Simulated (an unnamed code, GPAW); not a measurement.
# SrVS3 (model structure): what the settings do to the optical spectrum, part 2 of 2

Settings are changed, step by step, from a base run on SrVS3 (model structure). The structure is a model built here, which may or may not match a known phase. It was built so: All O replaced by S in the Pm-3m structure of SrVO3. The cell is first relaxed with the unnamed code.

GPAW 26.7.0; DFT, PBE, plane-wave PAW (GPAW data sets), scalar-relativistic, RPA, optical limit.

So far. Step 3 (Ground state): There are states at the Fermi level within the smearing, so the occupations stay smeared and the carriers get a Drude term. Step 5 (Dielectric function, RPA): The Im ε, E ∥ x has a distinct peak at 4.89 eV. 

### 7. Tetrahedron sum (continued)

The runs together. Table of Im ε by photon energy; read off at these points:

```tsv
photon energy (eV)	base run	tetrahedron sum
0.50	34.9	39.8
1.00	19.9	22.4
1.18	21.2	21.2
1.50	15.9	17.6
2.00	11.0	10.7
2.50	3.77	5.58
3.00	4.08	3.76
3.50	3.28	3.13
4.00	3.11	3.56
4.50	4.82	4.48
4.89	7.08	6.32
5.00	6.80	6.52
5.22	6.33	6.80
5.50	5.86	6.01
6.00	4.19	4.65
6.50	3.73	4.01
7.00	3.05	3.13
7.50	2.49	2.73
8.00	3.85	3.34
8.50	3.33	3.47
9.00	3.35	3.21
9.50	3.26	3.11
10.00	2.72	2.83
10.50	2.21	2.42
11.00	2.37	2.17
11.50	1.83	1.97
12.00	1.72	1.57
12.50	1.24	1.42
13.00	1.27	1.30
13.50	1.21	1.24
14.00	1.18	1.18
14.50	1.10	1.10
15.00	1.09	1.02
15.50	1.22	1.21
16.00	1.13	1.18
16.50	0.963	0.918
17.00	0.888	0.926
17.50	1.07	1.04
18.00	0.877	0.896
18.50	0.703	0.759
```

### 8. Coarser mesh, 4×4×4

The spectrum is a sum over the zone, so the mesh is the first thing to converge.

This step: DFT, PBE, plane-wave PAW (GPAW data sets), scalar-relativistic, bands at fixed density (GPAW 26.7.0).

nscf.py

```python
from ase.dft.bandgap import bandgap
from gpaw import GPAW, FermiDirac

calc = GPAW('gs.gpw').fixed_density(kpts={'size': (4, 4, 4), 'gamma': True}, nbands=62, convergence={'bands': 56},
                                    occupations=FermiDirac(0.05), txt='nscf.txt')
print('gap (eV)', bandgap(calc, output=None)[0])
print('direct gap (eV)', bandgap(calc, direct=True, output=None)[0])
print('top band over the Fermi level (eV)', min(calc.get_eigenvalues(kpt=k)[55] for k in range(len(calc.get_ibz_k_points()))) - calc.get_fermi_level())
calc.write('full.gpw', mode='all')
```

Command:

```bash
> OMP_NUM_THREADS=1 python nscf.py
```

Numbers of over 12 decimals in the logs are rounded to 6 here.

Output:

```text
Diagonalizing LCAO Hamiltonian
Converting LCAO to pw mode
convergence criteria:
- Maximum integral of absolute [eigenst]ate change: 4e-08 eV^2 / valence electron
maximum number of iterations: 150

SCF iterations
|iter     |      energy | eigst |  dens |  magmom |
|iter:   1||             | +3.19 |       |  +0.7871|
|iter:   2||             | +2.10 |       |  +0.7871|
|iter:   3||             | +1.15 |       |  +0.7871|
[...]
|iter:  12||             | -5.98 |       |  +0.7871|
|iter:  13||             | -6.65 |       |  +0.7871|
|iter:  14||             | -7.44c|       |  +0.7871|
SCF steps: 14
  __  _  _
 | _ |_)|_||  |
 |__||  | ||/\| - 26.7.0

Versions:
  Python: 3.12.14
  ASE:    3.29.0
  Numpy:  2.5.5
  Scipy:  1.18.1
  Libxc:  7.0.0

Input parameters:
  mode=PW(ecut=400.0),
  convergence={'bands': 56},
  gpts=array([24, 24, 24]),
  kpts=MonkhorstPack(size=(4, 4, 4), gamma=True),
  maxiter=150,
  nbands=62,
  occupations=Occupations(name='fermi-dirac', width=0.05, fixmagmom=False),
  parallel={},
  xc=XC(name='PBE')

--- standard output ---
gap (eV) 0.0
direct gap (eV) 0.0
top band over the Fermi level (eV) 18.684747
```

### 9. Dielectric function on the coarser mesh, 4×4×4

This step: DFT, PBE, plane-wave PAW (GPAW data sets), scalar-relativistic, RPA, optical limit (GPAW 26.7.0).

df.py

```python
from gpaw.response.df import DielectricFunction

df = DielectricFunction('full.gpw', frequencies={'type': 'nonlinear', 'domega0': 0.03, 'omega2': 8},
                        ecut=50,
                        eta=0.1,
                        nbands=56,
                        rate=0.1,
                        txt='df.txt')
for direction in ['x']:
    df.get_dielectric_function(xc='RPA', direction=direction, filename=f'df_{direction}.csv')
```

Command:

```bash
> OMP_NUM_THREADS=1 python df.py
```

Output:

```text
Using integrator: PointIntegrator
NonLinearFrequencyDescriptor(from 0.000 to 87.150 eV, 528 points)
Nonperiodic BCs:  [False False False]
Using integrator: PointIntegrator
NonLinearFrequencyDescriptor(from 0.000 to 87.150 eV, 528 points)
Nonperiodic BCs:  [False False False]
Using integrator: PointIntegrator

Calculating chi0 body with:
    Ground state adapter containing:
    Number of spins: 2
    Number of kpoints: 64
    Number of irreducible kpoints: 10
    Number of completely occupied states: 17
    Number of partially occupied states: 25

[...]
Integral kind: spectral function wings

Calculating drude chi0 with:
    Number of frequency points:528
    Plasma frequency decay rate: 0.1 eV

    Ground state adapter containing:
    Number of spins: 2
    Number of kpoints: 64
    Number of irreducible kpoints: 10
    Number of completely occupied states: 17
    Number of partially occupied states: 25

Symmetries of q_c:
    Direct symmetries (Uq -> q): 48
    Indirect symmetries (TUq -> q): 0
In total 48 allowed symmetries.

10 groups of equivalent kpoints. 84.375% reduction.

Integral kind: intraband
Plasma frequency:
[[2.56+0.j 0.  +0.j 0.  +0.j]
 [0.  +0.j 2.56+0.j 0.  +0.j]
 [0.  +0.j 0.  +0.j 2.56+0.j]]
```

The sum runs over mesh points 0.34 Å⁻¹ apart with no interpolation, so peaks are partly noise of the mesh, and the Drude plasma energy, a sum over the Fermi surface, isn't converged.

The Im ε has structure finer than the step of the table below, so its rows give means over 0.5 eV, whole bins alone (the curve runs from 0.305 to 18.6 eV). Peaks (eV: height): base run 4.89: 7.09; dielectric function on the coarser mesh, 4×4×4 1.14: 29.4, 1.59: 20.3, 2.82: 9.71, 4.61: 6.78.

The runs together. Im ε against photon energy; means over each step:

```tsv
photon energy (eV)	base run	dielectric function on the coarser mesh, 4×4×4
1.0	20.3	25.9
1.5	15.8	17.9
2.0	9.86	8.75
2.5	4.61	5.13
3.0	4.06	7.73
3.5	3.26	3.09
4.0	3.29	3.12
4.5	5.00	5.98
5.0	6.65	5.76
5.5	5.67	3.89
6.0	4.50	4.96
6.5	3.78	3.86
7.0	3.04	2.89
7.5	2.50	2.84
8.0	3.41	2.97
8.5	3.33	3.32
9.0	3.32	2.30
9.5	3.15	3.06
10.0	2.69	3.19
10.5	2.29	2.34
11.0	2.24	2.42
11.5	1.89	1.47
12.0	1.72	1.79
12.5	1.30	1.21
13.0	1.27	1.36
13.5	1.23	1.07
14.0	1.19	1.03
14.5	1.09	1.17
15.0	1.06	1.25
15.5	1.19	1.12
16.0	1.11	0.981
16.5	0.948	1.07
17.0	0.905	0.901
17.5	1.06	1.03
18.0	0.906	0.735
```

### 10. Summary of results

What this shows: The carriers' damping of 0.1 eV is typed, not computed; it shapes the response at the lowest energies. The magnetic state comes from one start and need not be the lowest. The curves end at 19 eV, about where the summed bands run out. In this version of GPAW the matrix elements of the optical limit are incomplete, which can lower ε − 1 by up to a tenth where first-row anions or d states rule, and shift it by more in d metals. GPAW's carrier term has the form −ωp²/(ω + i·rate)², which damps like twice the rate and fails at low energy, so the curves leave the lowest energies out. In the base run the sum runs over mesh points 0.17 Å⁻¹ apart with no interpolation, so peaks are partly noise of the mesh, and the Drude plasma energy, a sum over the Fermi surface, isn't converged.

[Machine, clock and banner lines and Python warnings are left out of the logs.]

[Logs are printed without paths, hosts, clocks, repeated set-up lines and the standing remarks that a program may print on its own settings, such as how far it seeks lower states.]

[Hosts, paths, dates, database ids (printed as entryN), source tags and the programs' standing remarks are cut or masked in the printed files.]
